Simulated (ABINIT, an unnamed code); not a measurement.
# How the form of the self-energy moves the gap of AlAs (F-43m), part 2 of 2

Wanted: the gap of AlAs (F-43m) under several approximations, with cost.

ABINIT 10.8.3; PBE and many-body steps on it, plane waves. Known limits of the many-body steps: not at the basis limit; exchange with frozen shells missing; no spin-orbit coupling.

So far. Step 5 (G0W0, von der Linden-Horsch plasmon pole): Against G0W0 in ABINIT (6×6×6 mesh, 175 bands, screening to 212.2 eV, Godby-Needs plasmon pole), the gap moves by +0.052 eV. Step 6 (G0W0, Hybertsen-Louie plasmon pole): Against G0W0 in ABINIT (6×6×6 mesh, 175 bands, screening to 212.2 eV, Godby-Needs plasmon pole), the gap moves by +0.117 eV.

## (7) One-shot COHSEX

This step: one-shot COHSEX on PBE, plane waves, norm-conserving pseudopotentials.

run.abi reads:

```
acell 3*1.0 Angstrom
rprim 
  0.000000000000 2.830400000000 2.830400000000
  2.830400000000 0.000000000000 2.830400000000
  2.830400000000 2.830400000000 -0.000000000000
ntypat 2
znucl 13 33
natom 2
typat 1 2
xred 
  0.000000000000 0.000000000000 0.000000000000
  0.250000000000 0.250000000000 0.250000000000
pp_dirpath "pseudos"
pseudos "Al.upf, As.upf"
ecut 38
ngkpt 6 6 6
nshiftk 1
shiftk 0 0 0
kptopt 1
chksymbreak 0
istwfk *1
occopt 1
irdwfk 1
optdriver 4
nband 175
gwcalctyp 7
ecutsigx 38
symsigma 1
nkptgw 2
kptgw 
  0.0000000000 0.0000000000 0.0000000000
  0.5000000000 0.5000000000 0.0000000000
bdgw 
  7 13
  8 11
ecuteps 7.8
irdscr 1
indata_prefix "in"
outdata_prefix "out"
tmpdata_prefix "tmp"
```

The run is started by

```console
$ OMP_NUM_THREADS=1 mpirun -n 4 abinit run.abi > log
```

The program printed:

```text
.Version 10.8.3 of ABINIT. v10.8.2 released Aug 2026.

 Symmetries : space group F-4 3 m (#216); Bravais cF (face-center cubic)
[... echo of the input left out ...]
== DATASET  1 ==================================================================
-   mpi_nproc: 4, omp_nthreads: 1 (-1 if OMP is not activated)

--- !DatasetInfo
iteration_state: {dtset: 1, }
dimensions: {natom: 2, nkpt: 16, mband: 175, nsppol: 1, nspinor: 1, nspden: 1, mpw: 3479, }
cutoff_energies: {ecut:  38.0, pawecutdg:  -1.0, }
[...]
Band     E0 <VxcDFT>   SigX SigC(E0)      Z dSigC/dE  Sig(E)    E-E0       E
[...]
10   5.009  -8.331  -4.737  -5.227   1.000   0.000  -9.964  -1.633   3.376
       11   5.873  -8.984  -5.211  -5.387   1.000   0.000 -10.598  -1.614   4.259

== END DATASET(S) ==============================================================
================================================================================

 -outvars: echo values of variables after computation  --------
           etotal      0.0000000000E+00
            nband         175
             nkpt          16
          spgroup         216
 [... the other variables as echoed above ...]

 Calculation completed.
```

Numbers from this step:

```
quasiparticle gap on the points computed              : 3.222 eV
starting gap on the mesh                              : 1.436 eV
k of the valence top                                  : 0, 0, 0
k of the conduction bottom                            : 0.5, 0.5, 0
least direct quasiparticle gap on the computed points : 3.479 eV
```

Against G0W0 in ABINIT (6×6×6 mesh, 175 bands, screening to 212.2 eV, Godby-Needs plasmon pole), the gap moves by +0.705 eV.

## (8) One-shot Hartree-Fock

This step: one-shot Hartree-Fock on PBE, plane waves, norm-conserving pseudopotentials.

run.abi: that of step 7 with these lines changed.

```diff
@@ -24,4 +24,4 @@
 optdriver 4
-nband 175
-gwcalctyp 7
+nband 13
+gwcalctyp 5
 ecutsigx 38
@@ -35,4 +35,4 @@
   8 11
-ecuteps 7.8
-irdscr 1
+ixc_sigma 40
+fftgw 31
 indata_prefix "in"
```

The program printed:

```text
.Version 10.8.3 of ABINIT. v10.8.2 released Aug 2026.

 Symmetries : space group F-4 3 m (#216); Bravais cF (face-center cubic)
[... echo of the input left out ...]
== DATASET  1 ==================================================================
-   mpi_nproc: 4, omp_nthreads: 1 (-1 if OMP is not activated)

--- !DatasetInfo
iteration_state: {dtset: 1, }
dimensions: {natom: 2, nkpt: 16, mband: 13, nsppol: 1, nspinor: 1, nspden: 1, mpw: 3479, }
cutoff_energies: {ecut:  38.0, pawecutdg:  -1.0, }
[...]
Band     E0 <VxcDFT>   SigX SigC(E0)      Z dSigC/dE  Sig(E)    E-E0       E
[...]
10   5.009  -8.331  -4.737   0.000   1.000   0.000  -4.737   3.594   8.602
       11   5.873  -8.984  -5.211   0.000   1.000   0.000  -5.211   3.773   9.646

== END DATASET(S) ==============================================================
================================================================================

 -outvars: echo values of variables after computation  --------
           etotal      0.0000000000E+00
            nband          13
             nkpt          16
          spgroup         216
 [... the other variables as echoed above ...]

 Calculation completed.
```

Numbers from this step:

- quasiparticle gap on the points computed: 7.675 eV
- starting gap on the mesh: 1.436 eV
- k of the valence top: 0, 0, 0
- k of the conduction bottom: 0.5, 0.5, 0
- least direct quasiparticle gap on the computed points: 8.363 eV

Against G0W0 in ABINIT (6×6×6 mesh, 175 bands, screening to 212.2 eV, Godby-Needs plasmon pole), the gap moves by +5.158 eV.

## (9) The runs together

```csv
run,mesh,bands,screening cutoff (eV),DFT gap (eV),gap on the mesh (eV),direct (eV),ε∞ used
"G0W0, Godby-Needs plasmon pole",6×6×6,175,212.2,1.436,2.517,3.101,10.14
"G0W0, von der Linden-Horsch plasmon pole",6×6×6,175,212.2,1.436,2.569,3.161,10.14
"G0W0, Hybertsen-Louie plasmon pole",6×6×6,175,212.2,1.436,2.634,3.069,10.14
one-shot COHSEX,6×6×6,175,212.2,1.436,3.222,3.479,10.14
one-shot Hartree-Fock,6×6×6,-,-,1.436,7.675,8.363,-
```

## (10) What came out

```json
{"G0W0, Godby-Needs plasmon pole": "2.517 eV", "G0W0, von der Linden-Horsch plasmon pole": "2.569 eV", "G0W0, Hybertsen-Louie plasmon pole": "2.634 eV", "one-shot COHSEX": "3.222 eV", "one-shot Hartree-Fock": "7.675 eV", "known limits": "not at the basis limit; exchange with frozen shells missing; no spin-orbit coupling"}
```

**Reading.** G0W0, von der Linden-Horsch plasmon pole: +0.052 eV against G0W0, Godby-Needs plasmon pole. G0W0, Hybertsen-Louie plasmon pole: +0.117 eV against G0W0, Godby-Needs plasmon pole. One-shot COHSEX: +0.705 eV against G0W0, Godby-Needs plasmon pole. One-shot Hartree-Fock: +5.158 eV against G0W0, Godby-Needs plasmon pole. Bare exchange alone opens the gap to 7.68 eV; against G0W0, correlation takes back 5.16 eV. Static COHSEX lies above G0W0: it lacks the factor Z and overstates the Coulomb hole of the filled states. Against experiment, by G0W0, Godby-Needs plasmon pole: the direct gap of 3.10 eV lies +0.08 eV from the measured 3.018 eV (direct, 300 K, quoted 2023). An exciton line or allowed optical edge lies below the quasiparticle gap by the binding energy; a forbidden edge can push the onset above it. These are gaps on the mesh, at modest bands and cutoff. The calculation has static nuclei and no excitons; a measured gap holds zero-point and thermal motion, which mostly lowers it. Bands and cutoff are finite, so the gap is not at the basis limit. The miss can reach some tenths of an eV and take either sign; the mesh is an error of its own. In the G0W0 runs levels were corrected at 2 k points alone, so a gap called «on the mesh» is the least over those, and an edge elsewhere would be missed. The norm-conserving file of at least one element keeps a d shell over frozen s and p shells of the same row. Exchange with those shells is missing from the self-energy, an error of 0.3 to 0.9 eV in cases checked, whose sign depends on which edge lies on those atoms. The many-body steps are scalar-relativistic: spin-orbit coupling is not in them.

[Paths, hosts, dates, memory and timing lines, banners, echoed tables and standing remarks are left out of the program output.]

[Logs are printed without paths, hosts, clocks, repeated set-up lines and the standing remarks that a program may print on its own settings, such as how far it seeks lower states.]

[Runs of the session that timed out or met a known fault of the program may be left out.]

[Hosts, paths, dates, database ids (printed as entryN), source tags and the programs' standing remarks are cut or masked in the printed files.]

[G0W0 gaps are taken among the corrected bands and points alone; a level outside them can change the order at an edge.]

[Where the unnamed code stands beside ABINIT at settings called matched, ABINIT's density can come from a denser mesh and the files from another edition; pairs whose starting gaps differed by over 0.03 eV were left out, so agreement reads better than it is.]
